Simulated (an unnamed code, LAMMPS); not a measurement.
# Liquid 62P2O5-12Al2O3-27MgO (mol %) at 3000 K (141 atoms): cheaper and dearer calculations compared

Aim: see how far forces, energy and pressure of liquid 62P2O5-12Al2O3-27MgO (mol %) at 3000 K (141 atoms) move when the settings change, and what each change costs. A setting counts as converged where the r.m.s. difference of forces stays under 1 % of the r.m.s. force.

Method: Kohn-Sham DFT, PBE, PAW (set soft_2), plane waves, in the unnamed code.

Most raw output is cut from this account.

### 1. Set-up

The cell holds 141 atoms: 32 P, 6 Al, 7 Mg and 96 O. Its edges and angles: a = 12.417 Å, b = 12.417 Å, c = 12.417 Å, α = 90.0°, β = 90.0°, γ = 90.0°. 141 atoms (32 P, 6 Al, 7 Mg, 96 O) placed at random at 2.48 g/cm³, melted at 4000 K for 10 ps at fixed volume with the Morse and Coulomb pair potential with partial charges (Pedone, Malavasi, Menziani, Cormack and Segre, J. Phys. Chem. B 110, 11780 (2006)). Snapshot at the end of a hold of 10 ps at 3000 K and fixed volume.

What the set-up can't give: The network of bonds at the start is that of the classical potential that made the cell, and needn't be the one that DFT or experiment would give. Sampling is at Γ alone, for a cell whose shortest periodic width is 12 Å.

### 2. How the cell was made

A classical potential makes the cell.

This step: classical MD, Morse and Coulomb pair potential with partial charges (Pedone, Malavasi, Menziani, Cormack and Segre, J. Phys. Chem. B 110, 11780 (2006)) (LAMMPS 22 Jul 2025 - Update 4).

File in.lmp:

```
# melt-quench of P32Al6Mg7O96
units metal
atom_style charge
boundary p p p
region box block 0 12.4168 0 12.4168 0 12.4168
create_box 4 box
mass 1 30.9738   # P
mass 2 26.9815   # Al
mass 3 24.3050   # Mg
mass 4 15.9990   # O
create_atoms 1 random 32 436709 NULL overlap 1.5 maxtry 2000
create_atoms 2 random 6 436716 NULL overlap 1.5 maxtry 2000
create_atoms 3 random 7 436723 NULL overlap 1.5 maxtry 2000
create_atoms 4 random 96 436730 NULL overlap 1.5 maxtry 2000
pair_style hybrid/overlay pedone 5.5 coul/long 8.0
pair_coeff * * coul/long
pair_coeff 1 4 pedone 0.831326 2.585833 1.800790 1   # P-O
pair_coeff 2 4 pedone 0.361581 1.900442 2.164818 0.9   # Al-O
pair_coeff 3 4 pedone 0.038908 2.281000 2.586153 5   # Mg-O
pair_coeff 4 4 pedone 0.042395 1.379316 3.618701 22   # O-O
set type 1 charge 3
set type 2 charge 1.8
set type 3 charge 1.2
set type 4 charge -1.2
kspace_style pppm 1.0e-4
neigh_modify delay 0 every 1 check yes
thermo_style custom step time temp pe press density
thermo_modify norm yes
timestep 0.002
thermo 100
min_style cg
minimize 1e-4 1e-4 200 2000
reset_timestep 0
velocity all create 4000 436710 mom yes dist gaussian
# [... 14 lines left out ...]
compute msd all msd com yes
thermo 1250
fix md all nvt temp 3000 3000 0.2
run 5000 post no
print "== T3000: mean square displacement over the hold $(c_msd[4]:%.2f) A^2"
unfix md
uncompute msd
write_dump all custom T3000.dump id type xs ys zs modify sort id
```

Command:

```sh
lmp -in in.lmp -log none -nocite
```

### 3. Plane-wave single point

The first run fixes the reference, at a cutoff of 420 eV.

File input.yaml:

```yaml
crystal:
  lattice:
    - [12.4168, 0.0, 0.0]
    - [0.0, 12.4168, 0.0]
    - [0.0, 0.0, 12.4168]
  atoms:
    - { symbol: P, position: [0.63584, 0.71175, 0.10488] }
    - { symbol: P, position: [0.99356, 0.38074, 0.68562] }
    - { symbol: P, position: [0.17904, 0.8772, 0.86152] }
    - { symbol: P, position: [0.62587, 0.5858, 0.33022] }
    - { symbol: P, position: [0.40592, 0.26781, 0.9793] }
    - { symbol: P, position: [0.70005, 0.35676, 0.21401] }
    - { symbol: P, position: [0.32417, 0.46725, 0.87709] }
    - { symbol: P, position: [0.67911, 0.11021, 0.2551] }
    - { symbol: P, position: [0.2925, 0.33876, 0.43666] }
    - { symbol: P, position: [0.87651, 0.08965, 0.92861] }
    - { symbol: P, position: [0.33312, 0.8936, 0.18828] }
    - { symbol: P, position: [0.61154, 0.00207, 0.47025] }
    - { symbol: P, position: [0.97215, 0.62331, 0.30484] }
    - { symbol: P, position: [0.1273, 0.12574, 0.89319] }
    - { symbol: P, position: [0.35069, 0.59183, 0.66314] }
    - { symbol: P, position: [0.62334, 0.35318, 0.6402] }
    - { symbol: P, position: [0.11089, 0.24169, 0.31242] }
    - { symbol: P, position: [0.12322, 0.99785, 0.27328] }
    - { symbol: P, position: [0.30266, 0.07992, 0.55344] }
    - { symbol: P, position: [0.04245, 0.80582, 0.45397] }
    - { symbol: P, position: [0.19266, 0.59324, 0.19725] }
    - { symbol: P, position: [0.20735, 0.23806, 0.68665] }
    - { symbol: P, position: [0.8869, 0.97881, 0.16255] }
    - { symbol: P, position: [0.01045, 0.80052, 0.0278] }
    - { symbol: P, position: [0.54647, 0.7534, 0.70068] }
    - { symbol: P, position: [0.7296, 0.49533, 0.01373] }
    - { symbol: P, position: [0.83983, 0.70223, 0.70498] }
    - { symbol: P, position: [0.52231, 0.98126, 0.7716] }
    - { symbol: P, position: [0.44345, 0.83069, 0.40256] }
    - { symbol: P, position: [0.95868, 0.56347, 0.93386] }
    - { symbol: P, position: [0.89361, 0.3981, 0.37459] }
    - { symbol: P, position: [0.82129, 0.25069, 0.53955] }
    [... 103 atom lines left out ...]
    - { symbol: O, position: [0.28158, 0.31168, 0.56459] }
    - { symbol: O, position: [0.98029, 0.68024, 0.99836] }
    - { symbol: O, position: [0.60037, 0.7038, 0.79384] }
    - { symbol: O, position: [0.88756, 0.07066, 0.07193] }
    - { symbol: O, position: [0.61233, 0.06931, 0.57741] }
    - { symbol: O, position: [0.53318, 0.87756, 0.70267] }
kpoints:
  mp_grid: { grid: [1, 1, 1] }
hamiltonian:
  xc: pbe
scf:
  occupations: { method: fermi_dirac, width: 0.05 }
output:
  forces: true
  stress: true
  populations: true
  dos:
    method: { smearing: { sigma: 0.15 } }
    de: 0.1
    projected: { site_lists: { Al: [Al], Mg: [Mg], O: [O], P: [P] } }
  eigenvalues: true
  write_density: true
  write_potential: true
  volumetric_format: npy
  elf: true
```

Command:

```sh
dft run input.yaml --threads 4 --pin off --max-ram 8192MiB --backend cpu --events-out ev --progress --plain --runs-dir out
```

The job ended after 5.7 min (4 threads of Arm Neoverse N1, shared host; peak memory 3 GiB; 9.6 min of CPU time).

Read from the output:

```yaml
free_energy: -95353.8230 eV
free_energy_per_atom: -676.2682 eV/atom
scf_cycles: 17
pressure: 3.419 GPa
r_m_s_force_component: 2.671 eV/Å
longest_force: 10.28 eV/Å
fermi_energy: 4.795 eV
levels_partly_filled_by_over_2_per_cent: 3
spilling_of_the_projection: 0.0162
```

The r.m.s. force component of 2.7 eV/Å and the pressure of 3.4 GPa set the scale for the differences below.

### 4. Charge +1 (smearing 0.025 eV, spin polarised)

One electron is taken out with the atoms held, which probes the frontier levels; spin is allowed. Besides, the occupations change to fermi-dirac smearing of 0.025 eV.

input.yaml, the sections that differ from step 3:

```yaml
total_charge: 1
scf:
  occupations: { method: fermi_dirac, width: 0.025 }
output:
  forces: true
  stress: true
  populations: true
  dos:
    method: { smearing: { sigma: 0.1 } }
    de: 0.1
    projected: { site_lists: { Al: [Al], Mg: [Mg], O: [O], P: [P] } }
  eigenvalues: true
  write_density: true
  write_potential: true
  volumetric_format: npy
magnetization:
  spin_polarized: true
# crystal, kpoints, hamiltonian: as in step 3
```

Wall time 16 min (4 threads); peak memory 5.1 GiB.

The program notes that spin was on with no starting moments, the stability of the SCF solution was not settled and the exchange-correlation potential is rough where the density is thin.

Keys that differ from the reference: magnetization.spin_polarized = true, scf.occupations.width = 0.025 and total_charge = 1.

Forces differ from the reference by 135 meV/Å r.m.s., 5.1 % of their size. It took 16 min and 36 cycles; the reference's time can't be set against it, since the two runs asked for unlike analyses. The charged cell sits on a uniform background, and 3 levels, counted over both spins, are partly filled, with a moment of 1.00 μB; smearing, self-interaction or a start without moments can each leave the charge so.

The run gave:

* free energy: -95358.4132 eV
* free energy per atom: -676.3008 eV/atom
* SCF cycles: 36
* pressure: 3.274 GPa
* r.m.s. force component: 2.649 eV/Å
* longest force: 10.46 eV/Å
* Fermi energy: 4.422 eV
* levels partly filled by over 2 per cent: 3
* total moment: 0.9975 μB
* absolute moment: 1.127 μB
* spilling of the projection: 0.01614

Length of the force by element:

```csv
element,coordination,atoms,mean length of the force (eV/Å),spread,least,most
Al,all,6,4.32,2.92,1.78,9.67
Mg,all,7,2.45,0.836,1.46,3.94
O,all,96,3.58,2.10,0.607,10.5
P,all,32,5.37,2.37,0.559,9.82
```

Löwdin charges by element (they lack the spilled electrons, 0.094 e an atom on average):

```
element  coordination  atoms  mean charge (e)  spread   least    most
     Al           all      6             1.37  0.0278    1.32    1.40
     Mg           all      7             1.65   0.018    1.63    1.69
      O           all     96           -0.788  0.0839  -0.995  -0.653
      P           all     32             2.19  0.0579    2.03    2.29
```

Magnetic moments by element:

```
element  coordination  atoms  mean moment (μB)  spread    least   most
     Al           all      6           -1.0e-4  1.0e-4  -2.0e-4      0
     Mg           all      7                 0  1.0e-4  -3.0e-4      0
      O           all     96            0.0076  0.0226  -8.0e-4  0.174
      P           all     32           -2.0e-4  4.0e-4  -0.0019      0
```

Density of states as counts of states in windows of 1 eV (from the Fermi level), total and the larger projections:

| from (eV) | to (eV) | total up | total down | O p | P p | O s |
| --- | --- | --- | --- | --- | --- | --- |
| -18 | -17 | 11.8 | 11.7 | 0.8 | 3.8 | 18.1 |
| -17 | -16 | 0.2 | 0.2 | 0.0 | 0.0 | 0.3 |
| -16 | -15 | 2.9 | 3.0 | 2.3 | 0.5 | 2.0 |
| -15 | -14 | 3.9 | 3.9 | 4.5 | 1.0 | 1.0 |
| -14 | -13 | 4.1 | 4.1 | 4.9 | 1.2 | 0.9 |
| -13 | -12 | 6.8 | 6.7 | 8.3 | 2.1 | 1.4 |
| -12 | -11 | 8.1 | 8.1 | 10.4 | 3.1 | 1.2 |
| -11 | -10 | 9.0 | 9.0 | 12.1 | 3.7 | 0.9 |
| -10 | -9 | 9.1 | 9.1 | 12.3 | 2.6 | 1.3 |
| -9 | -8 | 13.8 | 13.8 | 19.9 | 3.3 | 2.3 |
| -8 | -7 | 23.8 | 23.8 | 36.8 | 4.6 | 3.6 |
| -7 | -6 | 30.8 | 30.6 | 50.3 | 4.5 | 3.7 |
| -6 | -5 | 35.8 | 35.9 | 61.6 | 3.8 | 3.4 |
| -5 | -4 | 34.9 | 34.5 | 61.5 | 2.9 | 2.3 |
| -4 | -3 | 39.6 | 39.6 | 72.9 | 2.1 | 1.4 |
| -3 | -2 | 30.2 | 30.5 | 56.7 | 1.3 | 0.7 |
| -2 | -1 | 21.5 | 20.7 | 39.7 | 0.8 | 0.4 |
| -1 | 0 | 14.5 | 14.1 | 27.4 | 0.3 | 0.2 |
| 0 | 1 | 1.5 | 2.9 | 2.0 | 0.4 | 0.5 |
| 1 | 2 | 6.0 | 6.0 | 3.3 | 2.7 | 1.3 |
| 2 | 3 | 6.6 | 6.6 | 2.5 | 2.6 | 1.4 |
| 3 | 4 | 11.2 | 11.2 | 4.1 | 5.5 | 2.2 |
| 4 | 5 | 13.7 | 13.7 | 4.5 | 7.9 | 2.6 |

Between -26 and -18 eV lie 166 more states.

The stored curve holds about 767 of the 823 electrons; the rest, give or take the few that broadening carries across the Fermi level, lie in deeper levels below its range.

The levels nearest the highest filled one (over half full), pooled over k-points and spins:

```
level less the highest filled one (eV)  occupation
                                -0.238           1
                                -0.168       0.999
                                -0.163       0.999
                                -0.158       0.999
                               -0.0449       0.902
                                     0       0.603
                                0.0106       0.499
                                 0.392           0
                                 0.393           0
                                  1.01           0
                                  1.01           0
                                  1.13           0
```

Spin density in the ab plane at fractional z = 0.334, with atoms of P and Al and Mg and O within 0.2 Å of it.

Ten even steps from '0' (-0.001 e/Å³) to '9' (0.054 e/Å³), each cell a mean:
```
00000000000000000000000000000000000
00000000000000000000000000000000000
00000000000000000000000000000000000
00000000000000000000000000000000000
00000000000000000000000000000000000
00000000000000000000000000000000000
00000000000000000000000000000000000
00000000000000000000000000000000000
00000000110000000000000000000000000
00000000000000000000000000000000000
00000000000000000000000000000000000
00000000000000000000000000000000000
00000000000000000000000000000000000
00000000000000000000000000000000000
00000000000001000000000000000000000
00000000000048300000000000000000000
00000000000039400000000000000000000
00000000000025200000000000000000000
00000000000000000000000000000000000
00000000000000000000000000000000000
00000000000000000000000000000000000
00000000000000000000000000000000000
00000000000000000000000000000000000
00000000000000000000000000000000000
```
Columns run along a (12.4 Å), rows up along b (12.4 Å). Atoms in or near the plane, at fractional coordinates: P at (0.63, 0.59), Al at (0.39, 0.56), Mg at (0.75, 0.78), O at (0.95, 0.51), O at (0.10, 0.11), O at (0.02, 0.31), O at (0.38, 0.31).

Electrostatic potential energy in the ab plane at fractional z = 0.334, with atoms of P and Al and Mg and O within 0.2 Å of it. With pseudopotentials it is smooth inside the atoms' cores, unlike the true potential.

Ten even steps from '0' (-45 eV) to '9' (11 eV), each cell a mean:
```
98765578999999999999999999999999999
98535788999998888999999999999999999
97214899999986467889999988889999999
98768999999984346789998876567899999
99999999999988766889998861004789999
88999999999999888768998860004789999
88999999999999998546998876457888888
57899999878999999888887888888888754
05899999768877778988522478899987300
26899999998756657876100058999987400
68899999998667755313300168999998523
79999999999765566324766789999986101
89999999999988888888998899999876213
99999999999999999999999999988631258
88999999999999999999999999986510157
22688899999842499999999988988754575
00254678899720289999999999999988883
54200157899976799999999999999999998
87200168999999999999999999999999999
98644678999999999999998888999999999
98412789999999999999987778899999999
97200689999999999999843577899999999
98644788999999999999854688999999999
98754578999999999999988899999999999
```
Columns run along a (12.4 Å; values clipped at the 3rd and 97th percentile), rows up along b (12.4 Å). Atoms in or near the plane, at fractional coordinates: P at (0.63, 0.59), Al at (0.39, 0.56), Mg at (0.75, 0.78), O at (0.95, 0.51), O at (0.10, 0.11), O at (0.02, 0.31), O at (0.38, 0.31).

### 5. Accuracy high

The program's preset is set to high. The cutoff stays at 420 eV, so this doesn't test the plane-wave basis.

input.yaml, the sections that differ from step 4:

```yaml
scf:
  occupations: { method: fermi_dirac, width: 0.05 }
output:
  forces: true
  stress: true
  populations: true
  dos:
    method: { smearing: { sigma: 0.1 } }
    de: 0.1
    projected: { site_lists: { Al: [Al], Mg: [Mg], O: [O], P: [P] } }
  eigenvalues: true
accuracy: high
# crystal, kpoints, hamiltonian: as in step 4
# total_charge: removed
# magnetization: removed
```

It took 3.1 min on 4 threads; peak memory 3.1 GiB; 11 min of CPU time.

Forces differ from the reference by 0.02 meV/Å r.m.s., 7.0e-4 % of their size, well within a tolerance of 1 %.

### 6. K-mesh 2×2×2

Large cells are often run on few k-points; this run checks whether the reference had enough.

input.yaml, the sections that differ from step 5:

```yaml
kpoints:
  mp_grid: { grid: [2, 2, 2] }
output:
  forces: true
  stress: true
  populations: true
  dos:
    method: { smearing: { sigma: 0.15 } }
    de: 0.1
    projected: { site_lists: { Al: [Al], Mg: [Mg], O: [O], P: [P] } }
  eigenvalues: true
# crystal, hamiltonian, scf: as in step 5
# accuracy: removed
```

Elapsed: 53 min, on 4 threads; peak memory 7.2 GiB.

The run was cut off at the time limit after its SCF cycle had converged; no result of it is taken.

Runs without a result: k-mesh 2×2×2 (cut at the time limit).

### 7. What each setting buys

Differences are against the plane-wave reference (Kohn-Sham DFT, PBE, PAW (set soft_2), plane waves), whose r.m.s. force component is 2.67 eV/Å. Energies are set beside the reference only for runs with its functional, potentials and electron count. Times are for 4 threads of Arm Neoverse N1, shared host. The reference's time includes ELF and grids, which some other runs skip.

```
                                          run  Δ force, r.m.s. (meV/Å)  share of r.m.s. force (%)  Δ energy (meV/atom)  Δ pressure (GPa)  cycles     time  host memory (GiB)
                                    reference                        -                          -                    -                 -      17  5.7 min                3.0
charge +1 (smearing 0.025 eV, spin polarised)                      135                       5.06                    -                 -      36   16 min                5.1
                                accuracy high                     0.02                     7.0e-4                    0                 0      22  3.1 min                3.1
```

[end of part 1 of 2]

[Logs are printed without paths, hosts, clocks, repeated set-up lines and the standing remarks that a program may print on its own settings, such as how far it seeks lower states.]

[Hosts, paths, dates, database ids (printed as entryN), source tags and the programs' standing remarks are cut or masked in the printed files.]
